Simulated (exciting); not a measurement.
# Ca2NF: the N K edge from the Bethe–Salpeter equation, part 2 of 2

Aim: the N K absorption edge of Ca2NF with the electron–hole interaction treated explicitly, and what each term of the kernel does.

exciting sodium; X-ray absorption, core-level Bethe-Salpeter equation, exchange and statically screened direct term, Tamm-Dancoff, all-electron LAPW+lo LDA.

So far. Step 6 (Exchange alone): Maxima (height): 5.9 eV (0.70), 7.5 eV (0.60), 9.6 eV (0.58), 13.4 eV (0.34) and 16.8 eV (0.19); 1 lower ones aren't listed. The spectrum differs from the independent-particle run by 4 % r.m.s. Step 7 (Direct term alone): Maxima (height): 0.9 eV (1.09), 2.6 eV (0.74), 3.5 eV (0.71), 4.4 eV (0.72) and 6.4 eV (0.44); 3 lower ones aren't listed. Against the singlet run the r.m.s. difference is 7 %. The highest maximum lies at 0.9 eV (1.09), against 1.0 eV (1.00).

## 8. A changed run

In this try the input is made faulty on purpose, to show what that does.

File input.xml:

```
<input>
  <title>Ca2NF</title>
  <structure speciespath="." autormt="false" epslat="1.0e-5">
    <crystal>
      <basevect>-4.6476793575 4.6476793575 9.8292120142</basevect>
      <basevect>4.6476793575 -4.6476793575 9.8292120142</basevect>
      <basevect>4.6476793575 4.6476793575 -9.8292120142</basevect>
    </crystal>
    <species speciesfile="Ca.xml" rmt="2.464">
      <atom coord="0.4779080000 0.9779080000 0.5000000000"/>
      <atom coord="0.7279080000 0.7279080000 0.0000000000"/>
      <atom coord="0.0220920000 0.5220920000 0.5000000000"/>
      <atom coord="0.2720920000 0.2720920000 0.0000000000"/>
    </species>
    <species speciesfile="F.xml" rmt="2.064">
      <atom coord="0.0000000000 0.0000000000 0.0000000000"/>
      <atom coord="0.7500000000 0.2500000000 0.5000000000"/>
    </species>
    <species speciesfile="N.xml" rmt="1.882">
      <atom coord="0.2500000000 0.7500000000 0.5000000000"/>
      <atom coord="0.5000000000 0.5000000000 0.0000000000"/>
    </species>
  </structure>
  <groundstate do="skip" xctype="LDA_PW" ngridk="3 3 4" rgkmax="6.5" gmaxvr="14" nempty="8" swidth="0.001" maxscl="100" epsengy="1e-5"/>
  <xs xstype="BSE" ngridk="2 2 3" ngridq="2 2 3" vkloff="0.097 0.273 0.493" rgkmax="6.5" nempty="66" gqmax="3" lmaxapwwf="5" lmaxemat="2" broad="0.01654" tevout="true">
    <energywindow intv="13.242 14.859" points="439"/>
    <screening screentype="full" nempty="8"/>
    <BSE xas="true" xasspecies="3" xasatom="1" xasedge="K" bsetype="singlet" nstlxas="1 62"/>
    <qpointset>
      <qpoint>0 0 0</qpoint>
    </qpointset>
    <plan>
      <doonly task="scrgeneigvec"/>
      <doonly task="scrwritepmat"/>
      <doonly task="screen"/>
      <doonly task="scrcoulint"/>
    </plan>
  </xs>
</input>
```

File input.xml for the last start (plan only):

```
  <plan>
    <doonly task="bse"/>
  </plan>
```

The run is started by

```bash
OMP_NUM_THREADS=1 mpirun -n 4 exciting
OMP_NUM_THREADS=4 exciting
```

Numbers of over 12 decimals in the logs are rounded to 6 here.

The log of the run:

```text
| EXCITING SODIUM started for task scrgeneigvec ( 401)                         =
One-shot GS runs for BSE calculations
One-shot GS runs for k+qmt/2 grids
Info(xsgeneigvec): Generating eigenvectors for Q-point      1
Using screening GS parameters.
Info(xsgeneigvec): Generation of eigenvectors finished
| EXCITING SODIUM started for task scrwritepmat ( 420)                         =
Info(writepmatxs): Momentum matrix elements finished
Info(scrwritepmat): Momentum matrix elements for screening finished
| EXCITING SODIUM started for task screen ( 430)                               =
[...]
Info(setup_bse_block): Setting up RR part of hamiltonian
Info(setup_bse_block): Singlet spin state
Info(bse): Diagonalizing RR Hamiltonian (TDA)
Info(bse): Invoking Lapack routine ZHEEVR
      1488 eigen solutions found in the interval:
         i1=       1 i2=    1488
Info(bse): Writing excition energies and oscillator strengths to text file.
Info(makespectrum_dist): Making spectrum using formula for coupling with time reversed AR basis.
Info(makespectrum_dist): Using formalism for vanishing momentum transfer.
Info(writederived): Writing quantities derived from the macroscopic dielectric function.
Info(bselauncher): Spectrum finished for iqmt=  1
Info(bselauncher): All done for BSE type singlet
```

Run time: 3.6 min. Hardware: 4 MPI ranks of Arm Neoverse V1, shared host.

Wall time by task: scrgeneigvec 6.6 s, scrwritepmat 5 s, screen 39 s, scrcoulint 2.6 min, bse 2.7 s.

The input has a fault: far too few empty states in the screening. Against the singlet run the r.m.s. difference is 93 %. Moving the earlier curve by -1.5 eV leaves 53 %. The highest maximum lies at -0.4 eV (2.18), against 1.0 eV (1.00). The first bright state moves from -0.32 to -0.71 eV. Too few states underscreen, so the attraction is too strong.

```tsv
E (eV)	first run	this run
-4.0	0.02	0.05
-3.0	0.03	0.09
-2.0	0.05	0.22
-1.0	0.11	1.07
0.0	0.42	1.68
1.0	1.00	0.67
2.0	0.72	0.58
3.0	0.70	0.51
4.0	0.69	0.47
5.0	0.59	0.28
6.0	0.42	0.29
7.0	0.35	0.21
8.0	0.44	0.31
9.0	0.33	0.17
10.0	0.21	0.13
11.0	0.17	0.12
12.0	0.23	0.18
13.0	0.22	0.14
14.0	0.14	0.10
15.0	0.12	0.10
16.0	0.15	0.12
17.0	0.14	0.13
18.0	0.14	0.13
19.0	0.20	0.19
20.0	0.25	0.26
21.0	0.39	0.28
```

## 9. From independent particles to the full kernel

```tsv
level	curve passes 0.15 (eV)	highest maximum (eV)	its height
IP	1.2	5.8	0.73
RPA	1.2	5.9	0.70
direct only	-0.8	0.9	1.09
singlet	-0.7	1.0	1.00
```

```tsv
E (eV)	IP	RPA	direct only	singlet
-4.0	0.01	0.01	0.02	0.02
-3.0	0.01	0.01	0.03	0.03
-2.0	0.02	0.02	0.06	0.05
-1.0	0.03	0.02	0.13	0.11
0.0	0.05	0.05	0.50	0.42
1.0	0.13	0.12	1.08	1.00
2.0	0.34	0.31	0.73	0.72
3.0	0.40	0.37	0.70	0.70
4.0	0.50	0.46	0.68	0.69
5.0	0.53	0.49	0.56	0.59
6.0	0.71	0.70	0.40	0.42
7.0	0.52	0.52	0.34	0.35
8.0	0.46	0.47	0.43	0.44
9.0	0.52	0.52	0.31	0.33
10.0	0.48	0.51	0.20	0.21
11.0	0.33	0.34	0.16	0.17
12.0	0.24	0.25	0.22	0.23
13.0	0.31	0.32	0.21	0.22
14.0	0.31	0.32	0.13	0.14
15.0	0.20	0.21	0.12	0.12
16.0	0.17	0.17	0.14	0.15
17.0	0.18	0.18	0.14	0.14
18.0	0.17	0.18	0.14	0.14
19.0	0.15	0.15	0.20	0.20
20.0	0.20	0.20	0.25	0.25
21.0	0.26	0.26	0.38	0.39
```

## 10. What came out

```yaml
absorber_and_edge: N K, atom 7
surroundings: 2 Ca at 2.37 Å and 4 Ca at 2.47 Å (distorted octahedral, site symmetry -4m2)
first_bright_state: -0.32 eV from the Kohn–Sham onset, on this mesh
highest_maximum: 1.0 eV
cost_of_the_bse_run: 11 min on 4 MPI ranks of Arm Neoverse V1, shared host; the last task ran on as many threads
```

**Reading.** Is a core exciton bound? Undecided on this mesh: the first bright state (over 5 % of the brightest) lies at -0.32 eV from the Kohn–Sham onset and at -0.69 eV from the lowest bare transition of its own mesh. Exchange alone changes the independent-particle spectrum by 4 % r.m.s. Leaving exchange out of the full kernel changes the spectrum by 7 % r.m.s. With 12 k points the binding energies are rough, and fine structure above the first lines is partly noise of the mesh. The kernel cutoff is low for a compact core orbital, so the effect of exchange is a lower bound. The zero comes from the unshifted 3×3×4 ground-state mesh; it is exact only where the band minimum lies on that mesh. The Kohn–Sham onset, 372 eV, is no photon energy: the scale needs a rigid shift. No quasiparticle correction widens the gap or stretches the bands. Vibrations and energy-dependent lifetimes are left out. The structure is a Materials Project entry, computed there, and may be a hypothetical form.

[Banner, clock and machine lines of the logs are left out without a mark of their own.]

[Logs are printed without paths, hosts, clocks, repeated set-up lines and the standing remarks that a program may print on its own settings, such as how far it seeks lower states.]

[Hosts, paths, dates, database ids (printed as entryN), source tags and the programs' standing remarks are cut or masked in the printed files.]
